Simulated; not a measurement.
# The substitutional impurity Fe_Al in AlN (F-43m) at charge 0, part 2 of 2

Wanted: the geometry of Fe_Al at charge 0 in AlN (F-43m), and the states that it brings. We take a cell of 54 host atoms with 1 Al taken out and 1 Fe put in.

Plane-wave PAW DFT, r2SCAN; relaxation and single points of a defect supercell.

So far: Set-up; Relaxation, r2SCAN.

### Step 3. Levels and charges at this geometry

Level of this step: plane-wave PAW DFT, r2SCAN; single point of a neutral defect supercell on the structure relaxed with r2SCAN; PAW set soft_1.

Defect states can disperse in a cell of this size, so the energy is taken again at a 2×2×2 shifted mesh, on the relaxed structure. This run also reports how far each state near the gap is spread, and the spin density at the nuclei.

The sampling is now a 2×2×2 shifted mesh.

q0_M3.point/input.yaml

```yaml
crystal:
  checkpoint: "../q0_M3.relax.run"
  host: checkpoint
basis:
  ecutwfc: 500
  xc_grid: 2
hamiltonian:
  xc: r2scan
  pseudopotentials: { kind: paw, paw: { folder: soft_1 } }
kpoints:
  mp_grid: { grid: [2, 2, 2], shift: [0.5, 0.5, 0.5] }
magnetization:
  spin_polarized: true
  initial_magnetization: 3
  spin_locking: { lock_magnetization: hard }
scf:
  occupations: { method: fermi_dirac, width: 0.01 }
  max_iter: 100
output:
  forces: true
  eigenvalues: true
  charged_corrections:
    epsilon: 4.64
    static_epsilon: 8.51
    defect_position: [0.333333, 0.666667, 0.666667]
  eigenstates: { localisation: true }
  populations: true
  efg: {}
checkpoint:
  read: "../q0_M3.relax.run"
  write: "../q0_M3.point.run"
  compress: false
  write_wavefunctions: false
  write_every: 100000
```

Started as:

```bash
$ dft run input.yaml --threads 4 --pin off --max-ram 7536MiB --backend cpu --events-out ev --progress --plain --runs-dir out
```

Numbers of over 12 decimals in the logs are rounded to 6 here.

Output:

```text
[...]
crystal.checkpoint: the structure is that of <dir>, a `relax` run, at its step 15: its result, under r2scan at a charge of 0 e; 54 atoms read, 1 with a starting moment; crystal.structure_sha256 for this input is
[...]
Crystal: 54 atoms, lattice volume = 563.102 Å³
Basis set: ecut = 500 eV, 14331 PW (Γ), exchange–correlation on 144×144×144 points (8 copies of the dense FFT grid, shifted against one another)
Bands: 170, of which v1, the nominal top of the filled ones, is band 115 counted from 1 (114 counted from 0)
Symmetry: 1 space group operations
[...]
k-points: 4 of 8 (time reversal used)
[...]
Stability of the state it starts from, as read at its close in the collinear treatment: not read, because the mixer in use, unlike msr1, does not test its closes by its own steps (another_mixer); its run was given moments
Starting moments: Σ|m| = 3 μB on 1 of 54 sites; this step starts from the density that it was given
[...]
SCF iter  25: F=-29008.484122 eV  HF=-29008.484121 eV  |F-HF|=8.93e-8  |Δ(HF+E_count)|=   1.01e-6  Δρ=2.85e-6 (↑2.00e-6 ↓2.85e-6)  dr2=3.78e-8  dr2_τ=5.67e-10  dr2_m=8.73e-9  M=3.000 μB ∫|m|=3.561 μB  ethr=2.24e-11  ⟨swp⟩=5.0  Hψ=5306  notcnv=0
SCF 1 converged in 25 iterations: F = -29008.484122 eV  dr2 = 3.78e-8
[...]
this state was not tested for a lower state beside it, because the mixer in use, unlike msr1, does not test its closes by its own steps (another_mixer; see scf.mixing.algorithm and scf.lower_state_search)
SCF converged after 25 iterations
Magnetization: 3.0000 μB (116.0000 up, 113.0000 down)
Absolute magnetization: 3.6005 μB (∫|ρ↑−ρ↓|, with the PAW one-centre terms)
[...]
Per-site moments (μB) at R_I (Å): [(4.07507022927404e-5, 0.779650), (-2.6833120352543305e-5, 0.779681), (4.658230787731869e-5, 0.779481), [... 51 left out ...]
Free energy (F): -29008.484122 eV
[...]
Internal energy: -29008.484122 eV  (E = F + TS)
E sigma→0 (E₀):  -29008.484122 eV
Fermi energy:    8.586857 (↑ 8.367386, ↓ 9.141625) eV
[...]
--- Forces (eV/Å), atoms counted from 1 ---
  atom   1  Al     0.05428443     0.03665811     0.03450003
  atom   2  N     -0.04928152    -0.04298167    -0.04703254
  [... 15 atoms left out ...]
  atom  18  N     -0.08942334     0.06206786    -0.03961735
  [... 6 atoms left out ...]
  atom  25  Al    -0.04634114     0.01559021     0.01984909
  [... 3 atoms left out ...]
  atom  29  Al     0.06786835     0.05468786     0.05098475
  atom  30  N      0.03276169    -0.05824214    -0.08062725
  atom  31  Al     0.05625708     0.05971310    -0.04529359
  [... 2 atoms left out ...]
  atom  34  N      0.01936244     0.00281323    -0.02024177
  atom  35  Fe     0.13377996     0.06300661     0.06645122
  atom  36  N     -0.13299178    -0.13435587    -0.04998013
  [... 10 atoms left out ...]
  atom  47  Al     0.02160716     0.03189517     0.00403231
  [... 3 atoms left out ...]
  atom  51  Al     0.02263081    -0.03337284     0.06052101
  [... 3 atoms left out ...]
  max |Σ_I F_I| component: 1.19e-2 eV/Å
--- PAW observables at the nuclei: V_zz in 10²¹ V/m², potentials from the cell's mean, atoms counted from 1 ---
  [... 34 lines on atoms farther from the defect left out ...]
  atom  18  N  V_zz =    +0.887846   η = 0.4462   by run symmetry: allowed
            electrostatic potential = -516.475118 V   contact ρ = 1411.679226 e/Å³   contact ρ_s (e/Å³): all electrons +0.327824, valence +0.468920
  [... 12 lines on atoms farther from the defect left out ...]
  atom  25  Al V_zz =    +0.300196   η = 0.7937   by run symmetry: allowed
[...]
atom  29  Al V_zz =    -0.268681   η = 0.4545   by run symmetry: allowed
[...]
atom  30  N  V_zz =    +1.327896   η = 0.3114   by run symmetry: allowed
[...]
atom  31  Al V_zz =    +0.254551   η = 0.7786   by run symmetry: allowed
[...]
atom  34  N  V_zz =    +3.022512   η = 0.1269   by run symmetry: allowed
[...]
atom  35  Fe V_zz =    +9.475427   η = 0.7835   by run symmetry: allowed
[...]
atom  36  N  V_zz =    +0.814523   η = 0.6337   by run symmetry: allowed
[...]
atom  47  Al V_zz =    -0.298661   η = 0.3789   by run symmetry: allowed
[...]
atom  51  Al V_zz =    +0.498518   η = 0.4329   by run symmetry: allowed
[...]
--- Band table (eV; the first three rows and the last of 8) ---
[...]
[... further k-points left out ...]
--- Löwdin populations: 54 sites ---
  site symbol       q [e]    m [muB]
     0     Al      1.8893    -0.0002
     1      N      6.0468     0.0000
  [... 15 atoms left out ...]
    17      N      6.0360     0.1632
  [... 6 atoms left out ...]
    24     Al      1.9113    -0.0027
  [... 3 atoms left out ...]
    28     Al      1.9054     0.0067
    29      N      6.0344     0.0648
    30     Al      1.9084     0.0017
  [... 2 atoms left out ...]
    33      N      5.9702    -0.1023
    34     Fe     14.6642     2.6015
    35      N      6.0505     0.1497
  [... 10 atoms left out ...]
    46     Al      1.9047     0.0078
  [... 3 atoms left out ...]
    50     Al      1.9046     0.0043
  [... 3 atoms left out ...]
  spilling = 0.007834 (of n_electrons = 229.000000)
```

It took 3 min on 4 threads of Arm Neoverse V2, shared host; peak memory 3 GiB.

In the SCF lines HF is the Harris–Foulkes energy and dr2 the Hartree energy of the density residual, in eV; the loop may stop once dr2 is under the threshold and the program's other checks hold. Hψ counts applications of the Hamiltonian.

Under r2SCAN at a 2×2×2 shifted mesh the largest force component on this structure is 0.13 eV/Å, so it isn't at rest in these settings.

From eigenstates.tsv, first k-point; energies on the run's zero. The participation number counts the atoms that a state is spread over, of 54; bands count from 0.

```csv
spin,band,energy (eV),occupation,participation,largest share on,share
down,107,6.473,1.00,30.7,N26,0.05
down,108,6.531,1.00,32.0,N32,0.05
down,109,6.540,1.00,33.2,N24,0.05
down,110,6.742,1.00,29.1,N40,0.06
down,111,6.747,1.00,29.8,N44,0.05
down,112,8.515,1.00,2.3,Fe35,0.65
down,113,9.770,0.00,1.5,Fe35,0.80
down,114,10.026,0.00,2.1,Fe35,0.68
down,115,10.305,0.00,2.5,Fe35,0.63
down,116,10.705,0.00,2.5,Fe35,0.63
down,117,12.093,0.00,48.3,Al37,0.03
up,110,6.700,1.00,23.5,Fe35,0.12
up,111,6.723,1.00,28.3,N2,0.06
up,112,6.737,1.00,29.9,N36,0.06
up,113,6.977,1.00,6.5,Fe35,0.35
up,114,7.883,1.00,4.5,Fe35,0.39
up,115,8.077,1.00,5.1,Fe35,0.35
up,116,8.908,0.00,3.3,Fe35,0.51
up,117,12.029,0.00,49.6,Al9,0.03
up,118,12.081,0.00,49.2,Al9,0.03
up,119,12.095,0.00,48.9,Al11,0.03
up,120,12.173,0.00,53.5,N10,0.02
```

Under r2SCAN at the first k-point of a 2×2×2 shifted mesh, the highest filled state is spin down, spread over 2 of 54 atoms, and the lowest empty one, 0.39 eV above it, is spin up, spread over 3 of 54 atoms.

Valence electrons by atom (Löwdin), nearest atoms first, with the excess over far atoms of the same element, which can also hold differences between inequivalent host sites (the log counts sites from 0):

```csv
atom,distance from the centre (Å),electrons,excess
Fe35,0.03,14.664,-
N34,1.93,5.970,-0.078
N30,1.95,6.034,-0.013
N18,1.96,6.036,-0.012
N36,1.97,6.050,0.003
Al25,3.08,1.911,0.022
Al29,3.09,1.905,0.017
Al31,3.09,1.908,0.020
```

The largest moments in the atoms' spheres: Fe35 2.35, N18 0.10, N36 0.09, N34 -0.05, N30 0.03, N42 0.01 μB.

Contact couplings A = (2/3) μ0 ge μB gN μN ρs / (2S h), for each element's most abundant magnetic isotope:

```csv
atom,isotope,distance from the centre (Å),contact spin density (e/Å³),A (MHz)
Fe35,57Fe,0.03,-1.36,-9.8
Al33,27Al,3.10,0.159,9.1
Al25,27Al,3.08,-0.134,-7.7
Al21,27Al,3.10,0.130,7.5
Al47,27Al,3.10,0.111,6.4
Al17,27Al,3.10,0.111,6.4
N36,14N,1.97,0.379,6.0
Al53,27Al,3.10,0.105,6.0
Al5,27Al,3.11,0.0974,5.6
Al51,27Al,3.10,0.0921,5.3
```

From the caveats of place-levels on the r2SCAN run of this state at a 2×2×2 shifted mesh, each cut to its opening words:

- charge 0 (3 μB): flagged: stability check not made

### Step 4. Results

```json
{"charge": "0", "total moment": "3.00 μB, locked in the input", "energy over the lowest state of this charge, uncorrected": "1.29 eV", "energy gained in the first finished relaxation of this state as set up": "1.49 eV, from the randomly displaced start", "largest displacement from the ideal sites": "0.07 Å", "neighbours of Fe35": "N 1.93, N 1.93, N 1.97, N 1.97, Al 3.07, Al 3.08, Al 3.08, Al 3.08, Al 3.09, Al 3.09, Al 3.10, Al 3.10, Al 3.11, Al 3.11 Å", "move of Fe35 off its site": "0.03 Å", "highest filled state at the first k-point": "spin down, spread over 2 of 54 atoms", "lowest empty state at the first k-point": "0.39 eV above it, spin up, spread over 3 of 54 atoms", "largest moment in an atom's sphere": "2.35 μB on Fe35", "largest contact hyperfine coupling": "-9.8 MHz (57Fe, Fe35)"}
```

**Reading.** At charge 0 the cell relaxes by 1.49 eV from its start (a figure that depends in part on that start) in its first finished relaxation; after the last one (r2SCAN) atoms stand up to 0.07 Å from the ideal sites; at the first k-point the highest filled state is spread over 2 of 54 atoms and the lowest empty one lies 0.39 eV above it. place-levels (r2SCAN) holds charge 0 at 5 μB (lowest), 3 μB (1.29 eV over the lowest) and 1 μB (1.56 eV over the lowest), and puts (+1/0) at 0.48 eV and (0/−1) at 3.32 eV above the valence top, with a gap of 3.92 eV. Another run of this charge, with another spin or start, lies 1.29 eV lower under r2SCAN at a 2×2×2 shifted mesh, so this is not the ground state. The energy fell by 1.492 eV from the randomly displaced start; against the sites as typed, N36 ends farthest off, by 0.07 Å, once the mean shift is taken out. Keep in mind: r2SCAN makes the gap too small and tends to spread out bound carriers; force components of up to 0.13 eV/Å remain in a run at the final settings.

[Logs are printed without paths, hosts, clocks, repeated set-up lines and the standing remarks that a program may print on its own settings, such as how far it seeks lower states.]

[Hosts, paths, dates, database ids (printed as entryN), source tags and the programs' standing remarks are cut or masked in the printed files.]

[A defect's name tells the site on which it was built; relaxed atoms can leave that site.]

[For some hosts the program warned that the k-mesh of the response run may be too coarse for force constants and the static dielectric constant; such warnings are not shown here.]
